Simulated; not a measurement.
# HgTe (Coloradoite, F-43m): phonons and vibrational spectra, part 2 of 2

Aim: the vibrations of HgTe (Coloradoite, F-43m), their spectra, and whether the structure is stable.

DFT PBEsol, scalar-relativistic, plane waves, PAW.

So far: Starting point; Bringing the structure to rest. The relaxed cell has a = 6.509 Å (conventional setting).

The database entry behind the starting cell differs from later determinations by our own check (about 0.5 % short), so it need not match the best structure at ambient conditions.

### 3. Relaxing to small forces for the phonons

Phonons need a cell at rest on their own settings, so the relaxation is repeated with tight tolerances on forces and stress, using the mesh and the filling of the phonon run that follows.

The input, input.yaml:

```yaml
crystal:
  lattice:
    - [0.0, 3.2546865037, 3.2546865037]
    - [3.2546865037, 0.0, 3.2546865037]
    - [3.2546865037, 3.2546865037, 0.0]
  atoms:
    - { symbol: Hg, position: [0.0, 0.0, 0.0] }
    - { symbol: Te, position: [0.25, 0.25, 0.25] }
kpoints:
  mp_grid: { grid: [14, 14, 14] }
hamiltonian:
  xc: pbesol
scf:
  occupations: { method: methfessel_paxton, width: 0.2 }
output:
  forces: true
  stress: true
  eigenvalues: true
relax:
  adjacent_minimum: "off"
  f_tol: 0.001
  max_steps: 60
  cell: { stress_tol: 0.01 }
```

On the command line:

```sh
$ dft run input.yaml --threads 4 --pin off --max-ram 14336MiB --backend cpu --events-out ev --progress --plain --runs-dir out
```

Numbers of over 12 decimals in the logs are rounded to 6 here.

What it wrote:

```text
[...]
Crystal: 2 atoms, lattice volume = 68.954 Å³
Basis set: ecut = 420 eV, 1363 PW (Γ), exchange–correlation on 64×64×64 points (8 copies of the dense FFT grid, shifted against one another)
Bands: 22, of which v1, the nominal top of the filled ones, is band 18 counted from 1 (17 counted from 0)
Symmetry: 24 space group operations
[...]
k-point 103: bands = [... 14 lower, 2.1163, 2.8321, 5.6859, 5.7804, 11.2203, 12.4915, 13.8219, 14.4582]
--- Relaxed structure (1 steps of the walk, 1 accepted, 1 SCFs on fresh bases) ---
[...]
cell:  # Å, volume = 68.9537 Å³
    - [0.0, 3.2546865037, 3.2546865037]
    - [3.2546865037, 0.0, 3.2546865037]
    - [3.2546865037, 3.2546865037, 0.0]
  atoms:
    - { symbol: Hg, position: [0.0, 0.0, 0.0] }
    - { symbol: Te, position: [0.250000, 0.250000, 0.250000] }
[key lines of the parts left out:]
SCF converged after 6 iterations
Free energy (F): -20569.815276 eV
Fermi energy:    8.296907 eV
P = ⅓ Tr σ = -0.0034 GPa (-0.034 kbar)
```

Elapsed: 9.7 s, on 4 threads of Arm Neoverse V1, shared host; peak memory 0.51 GiB.

Little changed from the start: no atom moved by 0.005 Å and no cell edge by 0.1 %.

Numbers from this step:

```
pressure : -0.003396 GPa
```

The forces vanish by symmetry and the pressure is -0.003 GPa, within the tolerances set. The cell now holds 34.48 Å³/atom.

### 4. Linear response at the zone centre

The zone centre is the only wavevector solved here; it holds the modes that light can see, as far as symmetry allows. No field response is asked, since the mesh shows no gap.

input.yaml: that of step 3 with these lines changed.

```diff
@@ -15,9 +15,4 @@
 output:
-  forces: true
-  stress: true
   eigenvalues: true
-relax:
-  adjacent_minimum: "off"
-  f_tol: 0.001
-  max_steps: 60
-  cell: { stress_tol: 0.01 }
+phonons:
+  method: dfpt
```

What it wrote:

```text
zone centre: on kpoints.mp_grid the ground state, and the responses unless they are solved on pairs of k-points, stand on 244 of the mesh's 2744 k-points, reduced under 8 symmetry operations, with k and −k counted as one. Each operation leaves every solved displacement unchanged or reverses it
[...]
Crystal: 2 atoms, lattice volume = 68.954 Å³
Basis set: ecut = 420 eV, 1363 PW (Γ), exchange–correlation on 64×64×64 points (8 copies of the dense FFT grid, shifted against one another)
Bands: 22, of which v1, the nominal top of the filled ones, is band 18 counted from 1 (17 counted from 0)
Symmetry: 24 space group operations
k-points: 244 of 2744 (irreducible under 8 space group operations, time reversal used)
[...]
SCF iter   1: F=—  HF=-20569.817220 eV  |F-HF|=—  |Δ(HF+E_count)|=         —  Δρ=2.71e-3  dr2=8.10e-3  ethr=1.77e-3  ⟨swp⟩=5.7  Hψ=24153  notcnv=0
[...]
SCF iter   8: F=-20569.815276 eV  HF=-20569.815276 eV  |F-HF|=1.09e-11  |Δ(HF+E_count)|=  4.33e-10  S|Δr|=    0.00e0  Δρ=8.20e-8  dr2=4.45e-12  ethr=1.00e-12  ⟨swp⟩=7.5  Hψ=26665  notcnv=0
SCF 1 converged in 8 iterations: F = -20569.815276 eV  dr2 = 4.45e-12
[...]
DFPT response loops at Γ: preconditioner auto → none (partly filled bands, converged f_vac=0.183); β = 0.50; Broyden in place of MSR1
SCF converged after 8 iterations
[...]
Free energy (F): -20569.815276 eV
[...]
Internal energy: -20569.815986 eV  (E = F + TS)
E sigma→0 (E₀):  -20569.815454 eV
Entropy (-TS):   0.000709 eV (0.355 meV/atom)
Fermi energy:    8.296906 eV
[...]
--- Band table (eV; the first three rows and the last of 244) ---
  k-point 0: bands = [... 14 lower, 1.5419, 7.4017, 8.2496, 8.2496, 8.2496, 12.4882, 12.4882, 12.4882]
  k-point 1: bands = [... 14 lower, 1.5410, 6.9436, 8.1910, 8.1910, 8.5695, 12.3920, 12.5685, 12.5685]
  k-point 2: bands = [... 14 lower, 1.5395, 6.1591, 8.0361, 8.0361, 8.9215, 12.3944, 12.7724, 12.7724]
  k-point 243: bands = [... 14 lower, 2.1163, 2.8321, 5.6859, 5.7804, 11.2203, 12.4915, 13.8219, 14.4582]
--- Phonons (Γ-DFPT): 2 representative perturbations + reference, on 244 of 2744 k-points (Σ response iterations 6) ---
  k mesh reduced under 8 symmetry operations, with k and −k counted as one. Each operation leaves every solved displacement unchanged or reverses it
  ASR residual: 1.788e-4 → 0.000e0 eV/Å²; symmetrization residual: 7.416e-5 eV/Å²
  ASR residual per site (eV/Å²): 1.79e-4 5.26e-5
  Γ frequencies (cm⁻¹): 0.00 0.00 0.00 108.89 108.89 108.89
  non-analytic LO–TO correction: not included (Born effective charges unavailable; polar crystals: no LO–TO splitting at Γ)
```

The job ended after 35 s (4 threads; peak memory 1.2 GiB).

The column dr2 measures how far the density is from self-consistency, as an energy; F and HF (Harris–Foulkes) agree once it is small.

This step gave:

- sum-rule residual before enforcement: 1.79e-4 eV/Å²
- point group: -43m
- highest optical mode at the zone centre (no LO-TO term): 108.9 cm⁻¹
- lowest optical zone-centre mode: 108.9 cm⁻¹

Patterns of degenerate modes are one choice out of their space. Modes at Γ, with each element's share of the kinetic energy:

```csv
mode,frequency (cm⁻¹),symmetry,Hg %,Te %
1,0.0,acoustic,61,39
2,0.0,acoustic,61,39
3,0.0,acoustic,61,39
4,108.9,T2,39,61
5,108.9,T2,39,61
6,108.9,T2,39,61
```

Displacements in mode 5 (108.9 cm⁻¹), the largest set to 1:
```
Hg1 -0.64  0.00  0.00
Te2  1.00  0.00  0.00
```

Before it was imposed, the acoustic sum rule was missed by 1.8e-4 eV/Å². Small misses are needed for a sound result but don't prove that mesh and cutoff are converged. The lowest optical mode is real, 109 cm⁻¹.

### 5. What came out

| Item | Value |
| --- | --- |
| space group after relaxation (within 0.01 Å) | F-43m |
| volume per atom | 34.5 Å³ |
| electronic character | no gap on this mesh |
| highest optical mode at the zone centre (no LO-TO term) | 109 cm⁻¹ |
| lowest optical zone-centre mode | 109 cm⁻¹ |
| imaginary modes at Γ (the only wavevector solved) | none |

In words: The structure is stable against zone-centre distortions, since no mode there is imaginary; other wavevectors were not solved, so zone-boundary instabilities are untested. The optical modes at Γ form one degenerate level at 109 cm⁻¹. No dispersion was computed. Where the functional closes the gap at Γ, the partly filled states at that one point of a Γ-centred mesh soften the zone-centre modes by up to a few per cent. With no gap, or one that is small against the smearing, the frequencies hang on the k mesh and the smearing, most of all near Kohn anomalies. A semilocal functional can close a gap that the real compound would have, so the metallic treatment may be an artefact of the level. Spin-orbit coupling is left out, which can matter for the heavy elements here. These are harmonic frequencies at zero temperature: anharmonic shifts, linewidths and thermal expansion are left out.

[Logs are printed without paths, hosts, clocks, repeated set-up lines and the standing remarks that a program may print on its own settings, such as how far it seeks lower states.]

[Hosts, paths, dates, database ids (printed as entryN), source tags and the programs' standing remarks are cut or masked in the printed files.]
